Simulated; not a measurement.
## Straining Bi2Te3 (Tellurobismuthite): density functionals against G0W0

Wanted: gap changes of Bi2Te3 (Tellurobismuthite) under several strains (per length; ions relaxed at each).

Method: a semilocal functional, HSE06 and G0W0, plane waves, PAW.

### Step 1. The starting structure

Symmetry: R-3m, No. 166, trigonal system. Conventional cell: a = 4.386 Å, b = 4.386 Å, c = 30.497 Å, α = 90.00°, β = 90.00°, γ = 120.00°. Bi has 6 Te at 3.07 to 3.25 Å nearest. Nearest to Te lie 6 Bi at 3.25 Å. Te has 3 Bi at 3.07 Å nearest. Farther neighbours and most contacts between anions are not listed.

The start is a cell from the Crystallography Open Database. Spin-orbit coupling is left out unless a step names it.

### Step 2. Unstrained: relaxing the ions

Gaps follow bond lengths, so the structure is brought to rest first.

This step: DFT, PBE, plane waves, PAW; PAW set soft_1.

input.yaml reads:

```yaml
crystal:
  lattice:
    - [2.193, 1.2661291403, 10.1656666667]
    - [-2.193, 1.2661291403, 10.1656666667]
    - [0.0, -2.5322582807, 10.1656666667]
  atoms:
    - { symbol: Bi, position: [0.4, 0.4, 0.4] }
    - { symbol: Bi, position: [0.6, 0.6, 0.6] }
    - { symbol: Te, position: [0.0, 0.0, 0.0] }
    - { symbol: Te, position: [0.2095, 0.2095, 0.2095] }
    - { symbol: Te, position: [0.7905, 0.7905, 0.7905] }
kpoints:
  mp_grid: { grid: [6, 6, 6] }
hamiltonian:
  xc: pbe
  pseudopotentials: { kind: paw, paw: { folder: soft_1 } }
scf:
  occupations: { method: fermi_dirac, width: 0.02 }
relax:
  f_tol: 0.01
```

Command:

```console
$ dft run input.yaml --threads 2 --pin off --max-ram 73728MiB --backend cuda --events-out ev --progress --plain --runs-dir out --devices 1 --max-vram 13GiB
```

Numbers of over 12 decimals in the logs are rounded to 6 here.

Output:

```text
basis.fft_grid_basis auto: the FFT boxes are laid along the combinations [[1, 0, -1], [0, 1, -1], [0, 0, 1]] of the cell's own vectors, 4.386, 4.386 and 10.476 Å long. The dense box has 30×30×72 points. Along the cell's own vectors, as sized, it would have 72×72×72, 5.76 times as many. Of the 12 symmetry operations that the crystal satisfies within crystal.symmetry.tolerance (time reversal apart; of a slab, those tha [...]
GPUs: using 1 of 1 available (devices: 1).
Engine: dft, x86_64-unknown-linux-gnu
Pseudopotentials: kind: paw
Pseudopotential: Bi, paw, valence charge 15, recommended cutoff 420 eV (normal), soft_1/Bi.paw
Pseudopotential: Te, paw, valence charge 16, recommended cutoff 420 eV (normal), soft_1/Te.paw
Functional definition: PBE
  parameter kappa = 0.804
  parameter beta = 0.066725
  exchange = pbe_x(kappa = kappa, mu = beta*pi^2/3)
  correlation = pbe_c(beta = beta)
device memory: the entry about to start is reckoned to put 2.6 GiB on a device that reports 74.8 GiB free (of which the cap on the GPU budget leaves the run 13.0 GiB)
GPU FFT provider: cuFFT
GPU libraries: cuBLAS 13.8.2, cuFFT 12.4.0, cuSOLVER 12.3.4
Crystal: 5 atoms, lattice volume = 169.357 Å³
Basis set: ecut = 420 eV, 3345 PW (Γ), FFT grids on a1−a3, a2−a3, a3, exchange–correlation on 60×60×144 points (8 copies of the dense FFT grid, shifted against one another)
Bands: 47, of which v1, the nominal top of the filled ones, is band 39 counted from 1 (38 counted from 0)
Symmetry: 12 space group operations
Space group: R-3m (ITA 166), of the structure as read, at distance tolerance 5.5e-5 Å
k-points: 32 of 216
Non-local potential: Bi, projectors of the file, l = 0: 2, l = 1: 2, l = 2: 2, l = 3: 1
Non-local potential: Te, projectors of the file, l = 0: 2, l = 1: 2, l = 2: 2, l = 3: 1
PAW form: soft (Blöchl's): semilocal exchange-correlation on the pseudo side does not see the compensation charge
PAW one-centre angular grid: Bi, 590 points (default); XC on 64 Gauss nodes
PAW one-centre angular grid: Te, 590 points (default); XC on 64 Gauss nodes
Initial density: superposition of atomic densities (chi_scale 0.1, normalization cell, long waves kept (reshape's long-wave potential 0.06 eV rms))
Initial wavefunctions: pseudopotential atomic-orbital guess
GPU buffer pool allocated for 64800 grid points (all kernels)
GPU transforms: local potential and band sums: pruned to the plane-wave sphere, on 30×30×72
Functional: x = pbe(κ = 0.804, μ = 0.219515), c = pbe(β = 0.066725)
SCF iter   1: F=—  HF=-45739.870844 eV  |F-HF|=—  |Δ(HF+E_count)|=         —  Δρ=1.54e-2  dr2=6.64e-1  ethr=3.10e-3  ⟨swp⟩=13.4  Hψ=7489  notcnv=0
preconditioner: auto → Resta (q_TF=auto, 2.398 Å⁻¹)  ε∞=4.2  [insulator: Δε(μ)=0.339 eV  Ē_g=8.476 eV  σ=0.020 eV  W_gap=1.00  n_scr=42 (ndim 8)  ℏωp=15.1 eV  f_vac=0.007  D(μ)=0.00/eV (n_scr^D=0)  ε∞_Penn≈4.2]
SCF iter   2: F=—  HF=-45739.805315 eV  |F-HF|=—  |Δ(HF+E_count)|=   6.55e-2  Δρ=9.67e-3  dr2=2.64e-1  ethr=8.51e-4  ⟨swp⟩=2.1  Hψ=1982  notcnv=0  defer=30
SCF iter   3: F=—  HF=-45739.764947 eV  |F-HF|=—  |Δ(HF+E_count)|=   4.04e-2  Δρ=9.72e-4  dr2=1.28e-3  ethr=3.38e-4  ⟨swp⟩=3.2  Hψ=2272  notcnv=0  defer=32
SCF iter   4: F=—  HF=-45739.765858 eV  |F-HF|=—  |Δ(HF+E_count)|=   9.11e-4  Δρ=3.19e-4  dr2=1.85e-4  ethr=1.64e-6  ⟨swp⟩=2.0  Hψ=2468  notcnv=0  defer=32
SCF iter   5: F=—  HF=-45739.766054 eV  |F-HF|=—  |Δ(HF+E_count)|=   1.96e-4  Δρ=9.26e-5  dr2=2.46e-5  ethr=2.37e-7  ⟨swp⟩=2.0  Hψ=1918  notcnv=0  defer=32
SCF iter   6: F=-45739.766085 eV  HF=-45739.766083 eV  |F-HF|=2.26e-6  |Δ(HF+E_count)|=   2.90e-5  Δρ=2.71e-5  dr2=1.72e-6  ethr=3.21e-9  ⟨swp⟩=3.0  Hψ=6030  notcnv=0
SCF 1 converged in 6 iterations: F = -45739.766085 eV  dr2 = 1.72e-6
[...]
relax step   1: F+E_penalty+E_count = -45739.76608543 eV  Δ(F+E_penalty+E_count) = +0.000e0 eV  max|allowed force component| = 3.826e-2 eV/Å  Δτ_max = 0.0000 Å  (6 SCF iters, dr2 threshold 2.50e-6 eV, accepted)
[...]
relax step   2: F+E_penalty+E_count = -45739.76621160 eV  Δ(F+E_penalty+E_count) = -1.262e-4 eV  max|allowed force component| = 3.257e-2 eV/Å  Δτ_max = 0.0076 Å  (5 SCF iters, accepted)
[...]
relax step   3: F+E_penalty+E_count = -45739.76633399 eV  Δ(F+E_penalty+E_count) = -1.224e-4 eV  max|allowed force component| = 6.810e-4 eV/Å  Δτ_max = 0.0034 Å  (5 SCF iters, accepted)
SCF converged after 5 iterations
Free energy (F): -45739.766334 eV
Harris-Foulkes:  -45739.766334 eV  (|F-HF|=8.48e-9)
Internal energy: -45739.766332 eV  (E = F + TS)
E sigma→0 (E₀):  -45739.766333 eV
Entropy (-TS):   -0.000002 eV (-0.000 meV/atom)
Fermi energy:    9.461769 eV
--- Per-component energies (eV) ---
  E_band       = -990.696595
  E_kinetic    = 1021.041112
  E_local      = -7570.456396  (includes V_loc(G=0)·N_el)
  E_nonlocal   = 1014.292025
  E_hartree    = 3442.120643
  E_xc         = -671.713264
  E_vxc        = -568.922095  (∫ρ·V_xc dr)
  E_paw        = -35336.218638  (= ΣΔE_a)
  E_vpaw       = -1770.892823  (= ΣTr[D̂ρ^β])
  E_aug_tail   = 0.000667  (compensation charges beyond the density's cutoff)
  E_ewald      = -7638.832482
  E_smearing   = -0.000002  (= −TS)
  E_closure    = -0.000000  (closes the sum)
  Σ components = -45739.766334   (vs F -45739.766334, Δ=0.00e0)
--- Forces (eV/Å), atoms counted from 1 ---
  atom   1  Bi     0.00000000     0.00000000    -0.00068103
  atom   2  Bi     0.00000000    -0.00000000     0.00068103
  atom   3  Te     0.00000000     0.00000000    -0.00000000
  atom   4  Te     0.00000000    -0.00000000     0.00014724
  atom   5  Te     0.00000000     0.00000000    -0.00014724
  max |Σ_I F_I| component: 4.63e-18 eV/Å
--- Relaxed structure (3 steps of the walk, 3 accepted, 0 SCFs on fresh bases) ---
  F+E_penalty+E_count = -45739.76633399 eV   max|allowed force component| = 6.810e-4 eV/Å
  atoms:
    - { symbol: Bi, position: [0.399972, 0.399972, 0.399972] }
    - { symbol: Bi, position: [0.600028, 0.600028, 0.600028] }
    - { symbol: Te, position: [0, 0, 0] }
    - { symbol: Te, position: [0.209731, 0.209731, 0.209731] }
    - { symbol: Te, position: [0.790269, 0.790269, 0.790269] }
```

Wall time 10 s (1 × NVIDIA H100 80GB HBM3 (shared by 6 runs) with 2 threads of AMD EPYC 7R13 (Zen 3), shared host); peak memory 1 GiB.

The steps of the relaxation:

| step | energy less that of the first step (eV) | largest force component (eV/Å) |
| --- | --- | --- |
| 1 | 0.0000 | 0.0383 |
| 2 | -0.0001 | 0.0326 |
| 3 | -0.0002 | 0.0007 |

Forces are held to the 12 operations that the run works with; a distortion that breaks them can't arise in this run.

Final coordinates:

```xyz
5
Lattice="2.1930 1.2661 10.1657 -2.1930 1.2661 10.1657 0.0000 -2.5323 10.1657" Properties=species:S:1:pos:R:3 pbc="T T T"
Bi    0.0000    0.0000   12.1980
Bi    0.0000    0.0000   18.2990
Te    0.0000    0.0000    0.0000
Te    0.0000    0.0000    6.3962
Te    0.0000    0.0000   24.1008
```

### Step 3. Unstrained: PBE

input.yaml reads:

```yaml
crystal:
  lattice:
    - [2.193, 1.2661291403, 10.1656666667]
    - [-2.193, 1.2661291403, 10.1656666667]
    - [0.0, -2.5322582807, 10.1656666667]
  atoms:
    - { symbol: Bi, position: [0.3999724715, 0.3999724715, 0.3999724715] }
    - { symbol: Bi, position: [0.6000275285, 0.6000275285, 0.6000275285] }
    - { symbol: Te, position: [0.0, 0.0, 0.0] }
    - { symbol: Te, position: [0.2097306504, 0.2097306504, 0.2097306504] }
    - { symbol: Te, position: [0.7902693496, 0.7902693496, 0.7902693496] }
kpoints:
  mp_grid: { grid: [6, 6, 6] }
  band_path:
    path:
      - [0.0, 0.0, 0.0]
      - [0.5, 0.5, 0.5]
      - [0.82299161, 0.17700839, 0.5]
      - [0.5, -0.17700839, 0.17700839]
      - [0.5, 0.0, 0.0]
      - [0.3385042, -0.3385042, 0.0]
      - [0.6614958, 0.0, 0.3385042]
      - [0.5, 0.0, 0.5]
    npoints: 1
hamiltonian:
  xc: pbe
  pseudopotentials: { kind: paw, paw: { folder: soft_1 } }
scf:
  occupations: { method: fermi_dirac, width: 0.02 }
  n_extra_bands: 5
output:
  eigenvalues: true
  forces: true
  stress: true
```

Output:

```text
[...]
GPUs: using 1 of 1 available (devices: 1).
[...]
GPU FFT provider: cuFFT
GPU libraries: cuBLAS 13.8.2, cuFFT 12.4.0, cuSOLVER 12.3.4
Crystal: 5 atoms, lattice volume = 169.357 Å³
Basis set: ecut = 420 eV, 3345 PW (Γ), FFT grids on a1−a3, a2−a3, a3, exchange–correlation on 60×60×144 points (8 copies of the dense FFT grid, shifted against one another)
Bands: 44, of which v1, the nominal top of the filled ones, is band 39 counted from 1 (38 counted from 0)
Symmetry: 12 space group operations
[...]
k-points: 32 of 216
[...]
GPU buffer pool allocated for 64800 grid points (all kernels)
[...]
SCF iter   1: F=—  HF=-45739.872259 eV  |F-HF|=—  |Δ(HF+E_count)|=         —  Δρ=1.54e-2  dr2=6.64e-1  ethr=3.10e-3  ⟨swp⟩=9.5  Hψ=5991  notcnv=0
[...]
SCF iter   8: F=-45739.766334 eV  HF=-45739.766334 eV  |F-HF|=8.92e-8  |Δ(HF+E_count)|=   2.08e-6  Δρ=5.69e-6  dr2=7.32e-8  ethr=1.28e-10  ⟨swp⟩=5.0  Hψ=7118  notcnv=0
SCF 1 converged in 8 iterations: F = -45739.766334 eV  dr2 = 7.32e-8
[...]
NSCF: frozen V_eff on 8 k-points
SCF converged after 8 iterations
Free energy (F): -45739.766334 eV
[...]
Internal energy: -45739.766332 eV  (E = F + TS)
E sigma→0 (E₀):  -45739.766333 eV
Entropy (-TS):   -0.000002 eV (-0.000 meV/atom)
Fermi energy:    9.461727 eV
[...]
--- Forces (eV/Å), atoms counted from 1 ---
  atom   1  Bi     0.00000000     0.00000000    -0.00072128
  atom   2  Bi     0.00000000    -0.00000000     0.00072128
  atom   3  Te     0.00000000    -0.00000000     0.00000000
  atom   4  Te     0.00000000    -0.00000000     0.00017145
  atom   5  Te     0.00000000     0.00000000    -0.00017145
  max |Σ_I F_I| component: 1.08e-19 eV/Å
--- Stress (GPa, compression-positive) ---
        2.035662       0.000000      -0.000000
        0.000000       2.035662       0.000000
       -0.000000       0.000000       1.906811
  P = ⅓ Tr σ = 1.9927 GPa (19.927 kbar)
--- Band table (eV; the first three rows and the last of 32) ---
  k-point 0: bands = [... 35 lower, 7.6096, 8.4461, 8.4461, 9.3149, 9.6085, 9.9782, 9.9782, 11.2802, ... 1 higher]
  k-point 1: bands = [... 35 lower, 7.8804, 8.2362, 8.3361, 8.7668, 10.4918, 10.6777, 10.8251, 11.3475, ... 1 higher]
  k-point 2: bands = [... 35 lower, 6.7700, 7.9143, 8.3819, 8.7032, 10.1823, 10.5969, 11.1497, 12.0565, ... 1 higher]
  k-point 31: bands = [... 35 lower, 7.8958, 8.1636, 8.1636, 8.8854, 10.1438, 10.4535, 10.4535, 10.9711, ... 1 higher]
```

Elapsed: 6.8 s, on 1 × NVIDIA H100 80GB HBM3 (shared by 6 runs) with 2 threads; peak memory 0.96 GiB.

Reading the cycles: dr2 is the Hartree energy of the density residual (eV), the measure of convergence; HF is the Harris–Foulkes estimate of the energy, which meets the free energy F at convergence.

Numbers from this step:

| Quantity | Value |
| --- | --- |
| pressure | 1.993 GPa |
| gap | 0.2936 eV |
| valence top at | Γ |
| conduction bottom at | Γ |
| least direct gap | 0.2936 eV |

The gap is direct, at Γ.

### Step 4. Unstrained: G0W0

G0W0 replaces the xc potential by the self-energy, built once from these orbitals. Only a window of levels is corrected, while the sums run over the empty bands that the input names. This step takes PAW set soft_1 files.

This step: G0W0 on PBE, plane waves, PAW; PAW set soft_1.

input.yaml, the sections that differ from step 3:

```yaml
kpoints:
  mp_grid: { grid: [4, 4, 4] }
scf:
  occupations: { method: fixed }
gw:
  n_empty_bands: 637
  ecut_chi: 140
  qp_bands: [v2, c2]
  qp_kpoints: band_edges
  screening: { model: contour_deformation }
# crystal, hamiltonian: as in step 3
# output: removed
```

Output:

```text
GPUs: using 1 of 1 available (devices: 1).
[...]
GPU FFT provider: cuFFT
GPU libraries: cuBLAS 13.8.2, cuFFT 12.4.0, cuSOLVER 12.3.4
Crystal: 5 atoms, lattice volume = 169.357 Å³
Basis set: ecut = 420 eV, 3345 PW (Γ)
Bands: 47, of which v1, the nominal top of the filled ones, is band 39 counted from 1 (38 counted from 0)
Symmetry: 12 space group operations
[...]
k-points: 13 of 64
[...]
GPU buffer pool allocated for 373248 grid points (all kernels)
[...]
SCF iter   1: F=—  HF=-45739.876049 eV  |F-HF|=—  |Δ(HF+E_count)|=         —  Δρ=1.54e-2  dr2=6.68e-1  ethr=3.10e-3  ⟨swp⟩=5.0  Hψ=2043  notcnv=0  defer=69
[...]
SCF iter   8: F=-45739.768931 eV  HF=-45739.768931 eV  |F-HF|=7.52e-8  |Δ(HF+E_count)|=   1.71e-6  Δρ=5.44e-6  dr2=6.94e-8  ethr=1.28e-10  ⟨swp⟩=12.1  Hψ=3199  notcnv=0
SCF 1 converged in 8 iterations: F = -45739.768931 eV  dr2 = 6.94e-8
[...]
G₀W₀ screening: q 1/13
[... further progress lines ...]
[...]
SCF converged after 8 iterations
Free energy (F): -45739.768931 eV
[...]
Internal energy: -45739.768931 eV  (E = F + TS)
E sigma→0 (E₀):  -45739.768931 eV
Fermi energy:    9.312130 eV
[...]
--- Band table (eV; the first three rows and the last of 13) ---
  k-point 0: bands = [... 35 lower, 7.6067, 8.4475, 8.4475, 9.3121, 9.6110, 9.9770, 9.9770, 11.2794, ... 4 higher]
  k-point 1: bands = [... 35 lower, 7.3003, 8.3374, 8.4372, 8.7022, 10.3392, 10.7532, 10.7917, 11.8320, ... 4 higher]
  k-point 2: bands = [... 35 lower, 6.4066, 6.9211, 8.3982, 8.8010, 9.9011, 10.3946, 12.0758, 12.1009, ... 4 higher]
  k-point 12: bands = [... 35 lower, 7.8936, 8.1662, 8.1662, 8.8851, 10.1435, 10.4522, 10.4522, 10.9710, ... 4 higher]
--- G₀W₀: contour deformation, 8 samples at zero and on the imaginary axis and 1 off it, 64 q-points, 637 empty bands' worth ---
  eigenvalues of the whole cell's RPA ε∞ on this k-mesh (on a slab, of 1 + 4πα/V) = 46.0597, 46.0597, 52.4160; static W/v taken at q = 0 is 0.022883
  gw.qp_kpoints: band_edges: 8 of 13 stored k-points solved, in 1 pass; an edge of the gap read off the rows below is read off those points alone
    valence top: of the k-points left out ik 1 came nearest to being solved in a further pass, in band 39 (counted from 1, as in the quasiparticle table): it holds the edge there only if its correction is more favourable than any solved in that band by at least 0.581 eV; those differ by 0.105 eV
    conduction bottom: of the k-points left out ik 1 came nearest to being solved in a further pass, in band 40 (counted from 1, as in the quasiparticle table): it holds the edge there only if its correction is more favourable than any solved in that band by at least 0.700 eV; those differ by 0.060 eV
    ik  band        ε_KS         Σx   Σc(E_QP)       V_xc       Z   E_QP_lin       E_QP  E_QP is
     0    38      8.4475   -15.3373     1.0312   -13.8804  0.7389     8.0112     8.0219  root
     0    39      9.3121   -14.6240    -0.0508   -14.3380  0.7525     8.9674     8.9752  root
     0    40      9.6110   -10.0411    -2.9393   -12.8420  0.7705     9.4726     9.4725  root
     0    41      9.9770   -10.0270    -3.0052   -12.8832  0.7592     9.8282     9.8279  root
     2    38      8.3982   -15.3085     1.0281   -13.8498  0.7388     7.9580     7.9677  root
     2    39      8.8010   -14.7807     0.3674   -14.0368  0.7495     8.4164     8.4244  root
     2    40      9.9011    -9.8050    -3.0543   -12.7233  0.7690     9.7652     9.7651  root
     2    41     10.3946    -9.9664    -3.0908   -12.9178  0.7574    10.2555    10.2552  root
[...]
12    38      8.1662   -15.2956     1.2492   -13.6288  0.7283     7.7385     7.7486  root
    12    39      8.8851   -14.5679     0.2241   -14.0299  0.7484     8.5623     8.5712  root
    12    40     10.1435   -10.2102    -3.1683   -13.2204  0.7494     9.9857     9.9853  root
    12    41     10.4522   -10.2353    -3.2364   -13.3304  0.7445    10.3110    10.3109  root
```

It took 90 s on 1 × NVIDIA H100 80GB HBM3 (shared by 6 runs) with 2 threads; peak memory 2.5 GiB.

This step gave:

```
bands summed                                 : 676
RPA ε∞ on this mesh (eigenvalues)            : 46.06, 46.06, 52.42
plane waves in the screening matrix          : 655
q-points in the mesh                         : 64
G0W0 gap on the mesh                         : 0.4973 eV
k of the valence top                         : 0, 0, 0
k of the conduction bottom                   : 0, 0, 0
starting gap on the mesh                     : 0.2989 eV
Z at the valence top                         : 0.7525
Z at the conduction bottom                   : 0.7705
least direct G0W0 gap on the computed points : 0.4973 eV
```

The gap on the mesh goes from 0.30 eV to 0.50 eV, a correction of +0.20 eV. Between the two edge states, bare exchange in place of the xc potential would open the gap by 3.09 eV, and correlation takes back 2.89 eV.

### Step 5. Unstrained: HSE06

The screened hybrid is the usual rung above semilocal functionals: a quarter of exact exchange, cut off beyond a few ångström.

This step: DFT, HSE06, plane waves, PAW; PAW set soft_1.

input.yaml, as its differences from that of step 4:

```diff
@@ -13,4 +13,15 @@
   mp_grid: { grid: [4, 4, 4] }
+  band_path:
+    path:
+      - [0.0, 0.0, 0.0]
+      - [0.5, 0.5, 0.5]
+      - [0.82299161, 0.17700839, 0.5]
+      - [0.5, -0.17700839, 0.17700839]
+      - [0.5, 0.0, 0.0]
+      - [0.3385042, -0.3385042, 0.0]
+      - [0.6614958, 0.0, 0.3385042]
+      - [0.5, 0.0, 0.5]
+    npoints: 1
 hamiltonian:
-  xc: pbe
+  xc: hse06
   pseudopotentials: { kind: paw, paw: { folder: soft_1 } }
@@ -18,7 +29,8 @@
   occupations: { method: fixed }
-gw:
-  n_empty_bands: 637
-  ecut_chi: 140
-  qp_bands: [v2, c2]
-  qp_kpoints: band_edges
-  screening: { model: contour_deformation }
+  n_extra_bands: 5
+output:
+  eigenvalues: true
+  write_density: true
+  write_potential: true
+  elf: true
+  volumetric_format: npy
```

Output:

```text
[...]
GPUs: using 1 of 1 available (devices: 1).
[...]
davidson cushion auto → on  (no smearing: the cushion is to keep the highest requested band from converging to the state above it; pin scf.eigensolver.cushion to override)
[...]
GPU FFT provider: cuFFT
GPU libraries: cuBLAS 13.8.2, cuFFT 12.4.0, cuSOLVER 12.3.4
Crystal: 5 atoms, lattice volume = 169.357 Å³
Basis set: ecut = 420 eV, 3345 PW (Γ), FFT grids on a1−a2, a2, −a2+a3
Bands: 44, of which v1, the nominal top of the filled ones, is band 39 counted from 1 (38 counted from 0)
Symmetry: 12 space group operations
[...]
k-points: 13 of 64
[...]
GPU buffer pool allocated for 64800 grid points (all kernels)
[...]
SCF iter   9: F=-45739.770405 eV  HF=-45739.770414 eV  |F-HF|=8.93e-6  |Δ(HF+E_count)|=   3.14e-6  Δρ=8.45e-5  dr2=8.68e-6  ethr=2.39e-8  ⟨swp⟩=4.0  Hψ=1779  notcnv=0
SCF 1 stopped early in 9 iterations: F = -45739.770405 eV  dr2 = 8.68e-6
[...]
hybrid SCF converged: 2 outer / 9 inner (+9 warm-up), last move |dexx| = 1.15e-6 eV, tail = 1.33e-7 eV
Stability not checked: this state was not tested for a lower state beside it, because the functional holds exact exchange (a hybrid, or Hartree-Fock), whose exchange loop this test does not read (fock_operator; see scf.lower_state_search)
Free energy (F): -45760.149811 eV
Frozen-core exchange: fock
[...]
Internal energy: -45760.149811 eV  (E = F + TS)
E sigma→0 (E₀):  -45760.149811 eV
Fermi energy:    9.068231 eV
[...]
--- Band table (eV; the first three rows and the last of 13) ---
  k-point 0: bands = [... 35 lower, 7.1067, 8.0225, 8.0225, 9.0682, 9.7131, 10.0102, 10.0102, 11.4739, ... 1 higher]
  k-point 1: bands = [... 35 lower, 6.8832, 7.9069, 8.0809, 8.3920, 10.4434, 10.8878, 10.9049, 12.0576, ... 1 higher]
  k-point 2: bands = [... 35 lower, 5.7801, 6.3995, 7.9659, 8.4849, 9.9956, 10.4686, 12.3127, 12.3258, ... 1 higher]
  k-point 12: bands = [... 35 lower, 7.4650, 7.7255, 7.7255, 8.6557, 10.2191, 10.5207, 10.5207, 11.1040, ... 1 higher]
```

Run time: 37 s. Hardware: 1 × NVIDIA H100 80GB HBM3 (shared by 6 runs) with 2 threads; peak memory 1.9 GiB; 49 s of CPU time.

Numbers from this step:

* gap: 0.6449 eV
* valence top at: Γ
* conduction bottom at: Γ
* least direct gap: 0.6449 eV
* exact-exchange fraction: 0.25

The gap stands +0.35 eV against PBE.

[end of part 1 of 4]

[Paths, hosts, dates, memory and timing lines, banners, echoed tables and standing remarks are left out of the program output.]

[Logs are printed without paths, hosts, clocks, repeated set-up lines and the standing remarks that a program may print on its own settings, such as how far it seeks lower states.]

[Runs of the session that timed out or met a known fault of the program may be left out.]

[Cells called generated may have been cut or substituted from an entry of the Crystallography Open Database or the Materials Project.]

[Hosts, paths, dates, database ids (printed as entryN), source tags and the programs' standing remarks are cut or masked in the printed files.]
